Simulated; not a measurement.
**Magnetic state of MnPt from several starts**

Does MnPt prefer parallel or opposed moments?

Method: PBEsol; plane-wave spin-polarised DFT, collinear, PAW, self-consistent single point; PAW set soft_1.

## Step 1: Starting point

Symmetry: P4/mmm, No. 123, tetragonal system. Conventional cell: a = 2.830 Å, b = 2.830 Å, c = 3.660 Å, α = 90.00°, β = 90.00°, γ = 90.00°. Nearest to Mn lie 8 Pt at 2.71 Å and 4 Mn at 2.83 Å. Pt has 8 Mn at 2.71 Å and 4 Pt at 2.83 Å nearest. Farther neighbours are not listed.

As a file:

```cif
data_structure
_symmetry_space_group_name_H-M 'P4/mmm'
_symmetry_Int_Tables_number 123
_cell_length_a 2.8300
_cell_length_b 2.8300
_cell_length_c 3.6600
_cell_angle_alpha 90.000
_cell_angle_beta 90.000
_cell_angle_gamma 90.000
_cell_volume 29.31
loop_
_atom_site_label
_atom_site_type_symbol
_atom_site_symmetry_multiplicity
_atom_site_Wyckoff_symbol
_atom_site_fract_x
_atom_site_fract_y
_atom_site_fract_z
_atom_site_occupancy
Mn1 Mn 1 a 0.00000 0.00000 0.00000 1
Pt1 Pt 1 d 0.50000 0.50000 0.50000 1
```

## Step 2: Order 1, typed as ferro +

The first start has every moment pointing the same way.

input.yaml

```yaml
crystal:
  lattice:
    - [2.83, 0.0, 0.0]
    - [0.0, 2.83, 0.0]
    - [0.0, 0.0, 3.66]
  atoms:
    - { symbol: Mn, position: [0.0, 0.0, 0.0], spin: 3.5 }
    - { symbol: Pt, position: [0.5, 0.5, 0.5] }
magnetization:
  spin_polarized: true
kpoints:
  mp_grid: { grid: [14, 14, 12] }
hamiltonian:
  xc: pbesol
  pseudopotentials: { kind: paw, paw: { folder: soft_1 }, xc_functional: pbe }
scf:
  occupations: { method: fermi_dirac, width: 0.1 }
  lower_state_search: "off"
checkpoint:
  write: ground.run
  compress: false
  write_wavefunctions: false
  write_every: 100000
```

Run with:

```console
$ dft run input.yaml --threads 4 --pin off --max-ram 8192MiB --backend cpu --events-out ev --progress --plain --runs-dir out
```

Numbers of over 12 decimals in the logs are rounded to 6 here.

Log:

```text
Engine: dft, aarch64-unknown-linux-gnu
Pseudopotentials: kind: paw
Pseudopotential: Mn, paw, valence charge 15, recommended cutoff 420 eV (normal), soft_1/Mn.paw
Pseudopotential: Pt, paw, valence charge 18, recommended cutoff 420 eV (normal), soft_1/Pt.paw
Functional definition: PBEsol
  exchange = pbesol_x
  correlation = pbesol_c
Crystal: 2 atoms, lattice volume = 29.313 Å³
Basis set: ecut = 420 eV, 545 PW (Γ)
Bands: 23, of which v1, the nominal top of the filled ones, is band 17 counted from 1 (16 counted from 0)
Symmetry: 16 space group operations
Space group: P4/mmm (ITA 123), of the structure as read, at distance tolerance 3.1e-5 Å
Magnetic group: BNS 123.339 (UNI 999), of the structure as read, at distance tolerance 3.1e-5 Å
k-points: 252 of 2352
Non-local potential: Mn, projectors of the file, l = 0: 3, l = 1: 2, l = 2: 3, l = 3: 1
Non-local potential: Pt, projectors of the file, l = 0: 3, l = 1: 2, l = 2: 2, l = 3: 1
PAW form: soft (Blöchl's): semilocal exchange-correlation on the pseudo side does not see the compensation charge
PAW frozen core: Mn, regenerated for the run's functional, and the local potential with it (the file was generated under x = pbe(κ = 0.804, μ = 0.219515), c = pbe(β = 0.066725))
PAW frozen core: Pt, regenerated for the run's functional, and the local potential with it (the file was generated under x = pbe(κ = 0.804, μ = 0.219515), c = pbe(β = 0.066725))
PAW one-centre angular grid: Mn, 590 points (default); XC on 64 Gauss nodes
PAW one-centre angular grid: Pt, 590 points (default); XC on 64 Gauss nodes
Initial density: superposition of atomic densities (chi_scale 0.1, normalization cell)
Starting moments: Σ|m| = 3.5 μB on 1 of 2 sites
Initial wavefunctions: pseudopotential atomic-orbital guess
Functional: x = pbesol(κ = 0.804, μ = 0.123457), c = pbesol(β = 0.046)
SCF iter   1: F=—  HF=-16256.389322 eV  |F-HF|=—  |Δ(HF+E_count)|=         —  Δρ=1.30e-1 (↑8.40e-2 ↓1.30e-1)  dr2=2.01e1  dr2_m=3.11e-1  M=2.722 μB ∫|m|=2.845 μB  β_m=0.30  ethr=3.10e-3  ⟨swp⟩=4.3  Hψ=42445  notcnv=0
preconditioner: auto → none  [metal: Δε(μ)=0.002 eV  Ē_g=8.785 eV  σ=0.100 eV  W_gap=0.00  n_scr=6 (ndim 8)  ℏωp=28.3 eV  f_vac=0.000  D(μ)=2.84/eV (n_scr^D=36)  sad-step TF]
SCF iter   2: F=—  HF=-16254.841080 eV  |F-HF|=—  |Δ(HF+E_count)|=    1.55e0  Δρ=4.56e-2 (↑3.80e-2 ↓4.56e-2)  dr2=1.36e0  dr2_m=4.42e-2  M=3.651 μB ∫|m|=3.687 μB  β_m=0.30  ethr=3.10e-3  ⟨swp⟩=3.2  Hψ=24941  notcnv=0  defer=82
SCF iter   3: F=—  HF=-16254.531183 eV  |F-HF|=—  |Δ(HF+E_count)|=   3.10e-1  Δρ=2.47e-2 (↑2.47e-2 ↓2.20e-2)  dr2=1.11e-1  dr2_m=1.14e-1  M=3.813 μB ∫|m|=3.858 μB  β_m=0.30  ethr=3.10e-3  ⟨swp⟩=2.3  Hψ=22198  notcnv=0  defer=97
SCF iter   4: F=—  HF=-16254.541395 eV  |F-HF|=—  |Δ(HF+E_count)|=   1.02e-2  Δρ=2.18e-2 (↑2.18e-2 ↓1.95e-2)  dr2=1.51e-2  dr2_m=1.06e-1  M=3.915 μB ∫|m|=3.963 μB  β_m=0.30  ethr=3.35e-4  ⟨swp⟩=1.0  Hψ=12651  notcnv=0  defer=97
Mixer restart at iter 4: flushing history
spin-set hold released at iteration 4 (the charge has settled, or the pull on large starting moments outlasts its swing): the magnetisation degrees of freedom join the quasi-Newton model from the next iteration; the mixer history was flushed
SCF iter   5: F=—  HF=-16254.558999 eV  |F-HF|=—  |Δ(HF+E_count)|=   1.76e-2  Δρ=1.87e-2 (↑1.61e-2 ↓1.87e-2)  dr2=1.77e-2  dr2_m=7.66e-2  M=3.978 μB ∫|m|=4.028 μB  β_m=0.65  ethr=4.56e-5  ⟨swp⟩=1.3  Hψ=11758  notcnv=0  defer=97
SCF iter   6: F=—  HF=-16254.626616 eV  |F-HF|=—  |Δ(HF+E_count)|=   6.76e-2  Δρ=2.18e-2 (↑2.18e-2 ↓1.35e-2)  dr2=4.10e-1  dr2_m=1.68e-2  M=3.978 μB ∫|m|=4.045 μB  β_m=0.18  ethr=4.56e-5  ⟨swp⟩=2.0  Hψ=22218  notcnv=0  defer=97  recentre
SCF iter   7: F=—  HF=-16254.575359 eV  |F-HF|=—  |Δ(HF+E_count)|=   5.13e-2  Δρ=1.23e-2 (↑1.23e-2 ↓1.16e-2)  dr2=2.18e-3  dr2_m=3.70e-2  M=4.026 μB ∫|m|=4.084 μB  β_m=0.48  ethr=4.56e-5  ⟨swp⟩=2.0  Hψ=24315  notcnv=0  defer=88
SCF iter   8: F=—  HF=-16254.589746 eV  |F-HF|=—  |Δ(HF+E_count)|=   1.44e-2  Δρ=2.16e-3 (↑1.76e-3 ↓2.16e-3)  dr2=1.12e-3  dr2_m=8.95e-4  M=4.144 μB ∫|m|=4.217 μB  β_m=0.52  ethr=6.62e-6  ⟨swp⟩=2.0  Hψ=22249  notcnv=0  defer=89
SCF iter   9: F=—  HF=-16254.590007 eV  |F-HF|=—  |Δ(HF+E_count)|=   2.61e-4  Δρ=4.08e-4 (↑4.08e-4 ↓3.08e-4)  dr2=6.85e-5  dr2_m=1.85e-5  M=4.136 μB ∫|m|=4.207 μB  β_m=0.61  ethr=3.39e-6  ⟨swp⟩=1.6  Hψ=13024  notcnv=0  defer=89
SCF iter  10: F=—  HF=-16254.590024 eV  |F-HF|=—  |Δ(HF+E_count)|=   1.76e-5  Δρ=1.71e-4 (↑1.71e-4 ↓1.27e-4)  dr2=1.86e-5  dr2_m=3.00e-6  M=4.136 μB ∫|m|=4.207 μB  β_m=0.62  ethr=2.08e-7  ⟨swp⟩=2.2  Hψ=16143  notcnv=0  defer=89
SCF iter  11: F=—  HF=-16254.590026 eV  |F-HF|=—  |Δ(HF+E_count)|=   1.93e-6  Δρ=4.32e-5 (↑2.48e-5 ↓4.32e-5)  dr2=8.11e-7  dr2_m=2.17e-7  M=4.138 μB ∫|m|=4.208 μB  β_m=0.70  ethr=5.65e-8  ⟨swp⟩=2.4  Hψ=17651  notcnv=0  defer=89
SCF iter  12: F=—  HF=-16254.590026 eV  |F-HF|=—  |Δ(HF+E_count)|=   1.08e-7  Δρ=1.67e-5 (↑7.78e-6 ↓1.67e-5)  dr2=1.98e-7  dr2_m=1.75e-8  M=4.138 μB ∫|m|=4.208 μB  β_m=0.80  ethr=2.46e-9  ⟨swp⟩=1.3  Hψ=12982  notcnv=0  defer=89
SCF iter  13: F=-16254.590026 eV  HF=-16254.590026 eV  |F-HF|=1.25e-8  |Δ(HF+E_count)|=   1.69e-9  Δρ=4.74e-6 (↑1.89e-6 ↓4.74e-6)  dr2=1.48e-8  dr2_m=8.56e-10  M=4.138 μB ∫|m|=4.208 μB  ethr=3.03e-10  ⟨swp⟩=2.0  Hψ=21562  notcnv=0
SCF 1 converged in 13 iterations: F = -16254.590026 eV  dr2 = 1.48e-8
  greatest PAW one-centre occupation: 1.000 electrons in one spin orbital (limit 2), on the Mn atom at site 0 (counted from 0), in its partial waves of l = 1
SCF converged after 13 iterations
Magnetization: 4.1377 μB (18.5689 up, 14.4311 down)
Absolute magnetization: 4.2088 μB (∫|ρ↑−ρ↓|, with the PAW one-centre terms)
Spin contamination: 0.0897 ħ² per cell (⟨S²⟩ above its minimum at these occupations)
Per-site moments (μB) at R_I (Å): [(3.685737, 1.118579), (0.356921, 1.118579)]
Free energy (F): -16254.590026 eV
Harris-Foulkes:  -16254.590026 eV  (|F-HF|=1.25e-8)
Internal energy: -16254.540327 eV  (E = F + TS)
E sigma→0 (E₀):  -16254.565177 eV
Entropy (-TS):   -0.049699 eV (-24.849 meV/atom)
Fermi energy:    19.204202 eV
--- Per-component energies (eV) ---
  E_band       = -376.583655
  E_kinetic    = 911.491510
  E_local      = -3533.762216  (includes V_loc(G=0)·N_el)
  E_nonlocal   = 669.602213
  E_hartree    = 1327.907108
  E_xc         = -338.567748
  E_vxc        = -408.936929  (∫ρ·V_xc dr)
  E_paw        = -10645.123416  (= ΣΔE_a)
  E_vpaw       = -670.795517  (= ΣTr[D̂ρ^β])
  E_aug_tail   = 0.001281  (compensation charges beyond the density's cutoff)
  E_ewald      = -4646.545741
  E_core_change = 0.456682  (= ΣΔE_core)
  E_smearing   = -0.049699  (= −TS)
  E_closure    = 0.000000  (closes the sum)
  Σ components = -16254.590026   (vs F -16254.590026, Δ=0.00e0)
```

The job ended after 4.3 s (4 threads of Arm Neoverse V2, shared host; peak memory 0.51 GiB).

The column dr2 measures how far the density is from self-consistency, as an energy; F and HF (Harris–Foulkes) agree once it is small.

Site moment by atom:

```csv
atom,site moment (μB)
Mn1,3.69
Pt2,0.36
```

The run ends ferromagnetic, with moments up to 3.69 μB.

## Step 3: Order 2, typed as antiferro q=(1/2,1/2,0) +−

Wavevectors q are in fractions of the reciprocal vectors of the first cell as typed.

Now an order with opposed moments, at the same cutoff and smearing.

The cell is doubled to 4 atoms to hold this order.

input.yaml, the sections that differ from step 2:

```yaml
crystal:
  lattice:
    - [5.66, 0.0, 0.0]
    - [2.83, 2.83, 0.0]
    - [0.0, 0.0, 3.66]
  atoms:
    - { symbol: Mn, position: [0.0, 0.0, 0.0], spin: 3.5 }
    - { symbol: Mn, position: [0.5, 0.0, 0.0], spin: -3.5 }
    - { symbol: Pt, position: [0.0, 0.5, 0.5] }
    - { symbol: Pt, position: [0.5, 0.5, 0.5] }
kpoints:
  mp_grid: { grid: [7, 14, 12] }
# magnetization, hamiltonian, scf, checkpoint: as in step 2
```

Log:

```text
[...]
Crystal: 4 atoms, lattice volume = 58.625 Å³
Basis set: ecut = 420 eV, 1117 PW (Γ)
Bands: 44, of which v1, the nominal top of the filled ones, is band 33 counted from 1 (32 counted from 0)
[... 1 set-up line as in the run before ...]
[...]
k-points: 140 of 1176
[...]
Starting moments: Σ|m| = 7 μB on 2 of 4 sites
Starting magnetic order: antiferromagnet; a translation exchanges its spin sublattices: spin-degenerate at every k-point
[...]
SCF iter   1: F=—  HF=-32512.876680 eV  |F-HF|=—  |Δ(HF+E_count)|=         —  Δρ=9.45e-2 (↑9.45e-2 ↓9.45e-2)  dr2=3.09e1  dr2_m=2.75e-1  M=0.000 μB ∫|m|=6.060 μB  β_m=0.30  ethr=3.10e-3  ⟨swp⟩=5.1  Hψ=19542  notcnv=0  defer=84
[...]
spin=Collinear: Kerker preconditioning applied to the charge; magnetization (m = ρ↑ − ρ↓) channel mixes plain (no charge-response kernel on spin).
SCF iter   2: F=—  HF=-32510.376926 eV  |F-HF|=—  |Δ(HF+E_count)|=    2.50e0  Δρ=3.83e-2 (↑3.83e-2 ↓3.83e-2)  dr2=2.36e0  dr2_m=5.89e-2  M=0.000 μB ∫|m|=7.208 μB  β_m=0.30  ethr=3.10e-3  ⟨swp⟩=2.7  Hψ=11164  notcnv=0  defer=178
[...]
SCF iter  10: F=-32509.861254 eV  HF=-32509.861254 eV  |F-HF|=1.70e-8  |Δ(HF+E_count)|=   4.61e-7  Δρ=5.35e-6 (↑5.35e-6 ↓5.35e-6)  dr2=3.79e-8  dr2_m=6.75e-9  M=0.000 μB ∫|m|=7.779 μB  ethr=1.52e-10  ⟨swp⟩=2.0  Hψ=17225  notcnv=0
SCF 1 converged in 10 iterations: F = -32509.861254 eV  dr2 = 3.79e-8
[...]
SCF converged after 10 iterations
Magnetization: 0.0000 μB (33.0000 up, 33.0000 down)
Absolute magnetization: 7.7931 μB (∫|ρ↑−ρ↓|, with the PAW one-centre terms)
[...]
Per-site moments (μB) at R_I (Å): [(3.671084, 1.118579), (-3.671084, 1.118579), (2.848414835823174e-16, 1.118579), (-2.848414835823174e-16, 1.118579)]
Free energy (F): -32509.861254 eV
[...]
Internal energy: -32509.836710 eV  (E = F + TS)
E sigma→0 (E₀):  -32509.848982 eV
Entropy (-TS):   -0.024544 eV (-6.136 meV/atom)
Fermi energy:    19.582874 eV
[...]
```

Run time: 4.5 s. Hardware: 4 threads; peak memory 0.69 GiB.

Site moment by atom:

```csv
atom,site moment (μB)
Mn1,3.67
Mn2,-3.67
Pt3,0.00
Pt4,0.00
```

The run ends antiferromagnetic, with moments up to 3.67 μB, 170 meV an atom below the first run in free energy.

## Step 4: Run 3 (antiferro q=(0,0,1/2) +−)

The density is converged from the given moments; the state reached depends on that start.

This order needs a doubled cell of 4 atoms.

This run holds the same structure in another cell (a 5.660 → 2.830 Å, b 4.002 → 2.830 Å, c 3.660 → 7.320 Å, γ 45.0 → 90.0°).

input.yaml, the sections that differ from step 3:

```yaml
crystal:
  lattice:
    - [2.83, 0.0, 0.0]
    - [0.0, 2.83, 0.0]
    - [0.0, 0.0, 7.32]
  atoms:
    - { symbol: Mn, position: [0.0, 0.0, 0.0], spin: 3.5 }
    - { symbol: Mn, position: [0.0, 0.0, 0.5], spin: -3.5 }
    - { symbol: Pt, position: [0.5, 0.5, 0.25] }
    - { symbol: Pt, position: [0.5, 0.5, 0.75] }
kpoints:
  mp_grid: { grid: [14, 14, 6] }
# magnetization, hamiltonian, scf, checkpoint: as in step 3
```

Log:

```text
[...]
Crystal: 4 atoms, lattice volume = 58.625 Å³
Basis set: ecut = 420 eV, 1133 PW (Γ)
Bands: 44, of which v1, the nominal top of the filled ones, is band 33 counted from 1 (32 counted from 0)
[... 1 set-up line as in the run before ...]
[...]
k-points: 144 of 1176
[...]
Starting moments: Σ|m| = 7 μB on 2 of 4 sites
[...]
Absolute magnetization: 7.9985 μB (∫|ρ↑−ρ↓|, with the PAW one-centre terms)
[...]
Per-site moments (μB) at R_I (Å): [(3.696479, 1.118579), (-3.696479, 1.118579), (7.814786961065626e-16, 1.118579), (-7.528628113767203e-16, 1.118579)]
Free energy (F): -32509.309633 eV
[...]
Internal energy: -32509.220314 eV  (E = F + TS)
E sigma→0 (E₀):  -32509.264973 eV
Entropy (-TS):   -0.089319 eV (-22.330 meV/atom)
Fermi energy:    19.277105 eV
[...]
[key lines of the parts left out:]
SCF converged after 10 iterations
Magnetization: 0.0000 μB (33.0000 up, 33.0000 down)
```

Run time: 4.3 s. Hardware: 4 threads; peak memory 0.69 GiB.

Site moment by atom:

```csv
atom,site moment (μB)
Mn1,3.70
Mn2,-3.70
Pt3,0.00
Pt4,0.00
```

The run ends antiferromagnetic, with moments up to 3.70 μB, 32.4 meV an atom below the first run in free energy.

## Step 5: Start 4: antiferro q=(0,1/2,0) +−

The density is converged from the given moments; the state reached depends on that start.

The cell is doubled to 4 atoms to hold this order.

This run holds the same structure in another cell (b 2.830 → 5.660 Å, c 7.320 → 3.660 Å).

input.yaml, the sections that differ from step 4:

```yaml
crystal:
  lattice:
    - [2.83, 0.0, 0.0]
    - [0.0, 5.66, 0.0]
    - [0.0, 0.0, 3.66]
  atoms:
    - { symbol: Mn, position: [0.0, 0.0, 0.0], spin: 3.5 }
    - { symbol: Mn, position: [0.0, 0.5, 0.0], spin: -3.5 }
    - { symbol: Pt, position: [0.5, 0.25, 0.5] }
    - { symbol: Pt, position: [0.5, 0.75, 0.5] }
kpoints:
  mp_grid: { grid: [14, 7, 12] }
# magnetization, hamiltonian, scf, checkpoint: as in step 4
```

Log:

```text
[...]
Crystal: 4 atoms, lattice volume = 58.625 Å³
Basis set: ecut = 420 eV, 1127 PW (Γ)
Bands: 44, of which v1, the nominal top of the filled ones, is band 33 counted from 1 (32 counted from 0)
Symmetry: 8 space group operations
[...]
k-points: 224 of 1176
[...]
Starting moments: Σ|m| = 7 μB on 2 of 4 sites
[...]
Absolute magnetization: 7.8387 μB (∫|ρ↑−ρ↓|, with the PAW one-centre terms)
[...]
Per-site moments (μB) at R_I (Å): [(3.652949, 1.118579), (-3.652949, 1.118579), (-9.9976920742433e-17, 1.118579), (1.1358373845019115e-16, 1.118579)]
Free energy (F): -32509.621273 eV
[...]
Internal energy: -32509.564196 eV  (E = F + TS)
E sigma→0 (E₀):  -32509.592734 eV
Entropy (-TS):   -0.057077 eV (-14.269 meV/atom)
Fermi energy:    19.189919 eV
[...]
[key lines of the parts left out:]
SCF converged after 10 iterations
Magnetization: 0.0000 μB (33.0000 up, 33.0000 down)
```

It took 6.7 s on 4 threads; peak memory 0.87 GiB; 26 s of CPU time.

The run ends antiferromagnetic, with moments up to 3.65 μB, 110 meV an atom below the first run in free energy.

## Step 6: Start 5: antiferro q=(0,1/2,1/2) +−

This order needs a doubled cell of 4 atoms.

This run holds the same structure in another cell (c 3.660 → 4.626 Å, α 90.0 → 52.3°).

input.yaml, the sections that differ from step 5:

```yaml
crystal:
  lattice:
    - [2.83, 0.0, 0.0]
    - [0.0, 5.66, 0.0]
    - [0.0, 2.83, 3.66]
  atoms:
    - { symbol: Mn, position: [0.0, 0.0, 0.0], spin: 3.5 }
    - { symbol: Mn, position: [0.0, 0.5, 0.0], spin: -3.5 }
    - { symbol: Pt, position: [0.5, 0.0, 0.5] }
    - { symbol: Pt, position: [0.5, 0.5, 0.5] }
kpoints:
  mp_grid: { grid: [14, 11, 11] }
# magnetization, hamiltonian, scf, checkpoint: as in step 5
```

Log:

```text
[...]
Crystal: 4 atoms, lattice volume = 58.625 Å³
Basis set: ecut = 420 eV, 1117 PW (Γ)
Bands: 44, of which v1, the nominal top of the filled ones, is band 33 counted from 1 (32 counted from 0)
[... 1 set-up line as in the run before ...]
[...]
k-points: 288 of 1694
[...]
Starting moments: Σ|m| = 7 μB on 2 of 4 sites
[...]
Absolute magnetization: 7.7387 μB (∫|ρ↑−ρ↓|, with the PAW one-centre terms)
[...]
Per-site moments (μB) at R_I (Å): [(3.639220, 1.118579), (-3.639220, 1.118579), (4.565372192778016e-16, 1.118579), (-4.565372192778016e-16, 1.118579)]
Free energy (F): -32509.295003 eV
[...]
Internal energy: -32509.198868 eV  (E = F + TS)
E sigma→0 (E₀):  -32509.246936 eV
Entropy (-TS):   -0.096135 eV (-24.034 meV/atom)
Fermi energy:    19.381082 eV
[...]
[key lines of the parts left out:]
SCF converged after 12 iterations
Magnetization: 0.0000 μB (33.0000 up, 33.0000 down)
```

Elapsed: 9.2 s, on 4 threads; peak memory 1 GiB.

The run ends antiferromagnetic, with moments up to 3.64 μB, 28.7 meV an atom below the first run in free energy.

## Step 7: The states side by side

Lowest of the starts tried; no proof of the ground state. Ranking, by row:

```csv
typed order,final state,order kept,energy over the lowest (meV an atom),energy (meV a magnetic atom),largest moment (μB),net moment (μB a cell),atoms
"antiferro q=(1/2,1/2,0) +-",antiferromagnetic,yes,0,0,3.671,0,4
"antiferro q=(0,1/2,0) +-",antiferromagnetic,yes,59.99,120,3.653,0,4
"antiferro q=(0,0,1/2) +-",antiferromagnetic,yes,137.9,275.8,3.696,0,4
"antiferro q=(0,1/2,1/2) +-",antiferromagnetic,yes,141.6,283.1,3.639,0,4
ferro +,ferromagnetic,yes,170.3,340.6,3.686,4.138,2
```

## Step 8: Do the couplings give these energies?

Couplings from a run on the lowest state (constrained moments), the nearest shells, then any above a tenth of the largest J:

```csv
pair,distance (Å),mean J (meV),range within the shell (meV)
Mn–Mn,2.83,-24.2,0
Mn–Mn,3.66,15.5,0
Mn–Mn,4.00,2.76,0
Mn–Mn,4.63,-4.49,0
Mn–Mn,5.42,-7.91,0
Mn–Mn,5.66,4.35,0
Mn–Mn,6.33,0.325,0
Mn–Mn,6.74,0.712,0
```

With E = −Σ J e·e over ordered pairs, summed pair by pair out to 11.21 Å, the orders cost (meV a magnetic atom):

```csv
typed order,self-consistent,from the couplings
"antiferro q=(1/2,1/2,0) +-",0.0,0.0
"antiferro q=(0,1/2,0) +-",120.0,41.0
"antiferro q=(0,0,1/2) +-",275.8,145.1
"antiferro q=(0,1/2,1/2) +-",283.1,239.0
ferro +,340.6,274.1
```

## Step 9: Results

- lowest state found: antiferromagnetic (typed antiferro q=(1/2,1/2,0) +−)
- largest site moment in that state: 3.67 μB
- net moment a cell in that state: 0 μB
- next state: antiferromagnetic, 120 meV a magnetic atom higher

In words: Of the runs that finished, the antiferromagnetic state from the start «antiferro q=(1/2,1/2,0) +−» lies lowest, with moments up to 3.67 μB, 120 meV a magnetic atom below the next, another antiferromagnetic state. The moments on Mn change by no more than 2 % between the orders, so they keep their size. The couplings rank the orders as the self-consistent runs do; the largest miss is 131 meV, on an order at 276 meV.

What this leaves open: The k meshes of the cells are not all equivalent, which blurs small differences. Only free energies at a smearing of 0.1 eV are compared; with states at the Fermi level the differences shift at zero width. Only 5 distinct end states were reached, which is no proof of the ground state: further patterns and wavevectors are not in the ranking. The cell is a database entry; whether it is the phase that this substance takes at low temperature was not checked, so the results belong to this structure alone. The program's own search for lower states was off in the run that this rests on.

[Logs and program files are shortened in this print: banners, set-up blocks, solver, clock and traceback lines can be left out without a mark of their own.]

[Logs are printed without paths, hosts, clocks, repeated set-up lines and the standing remarks that a program may print on its own settings, such as how far it seeks lower states.]

[Hosts, paths, dates, database ids (printed as entryN), source tags and the programs' standing remarks are cut or masked in the printed files.]

[Where a cell is said to come from a database of computed structures, the database is the Materials Project.]
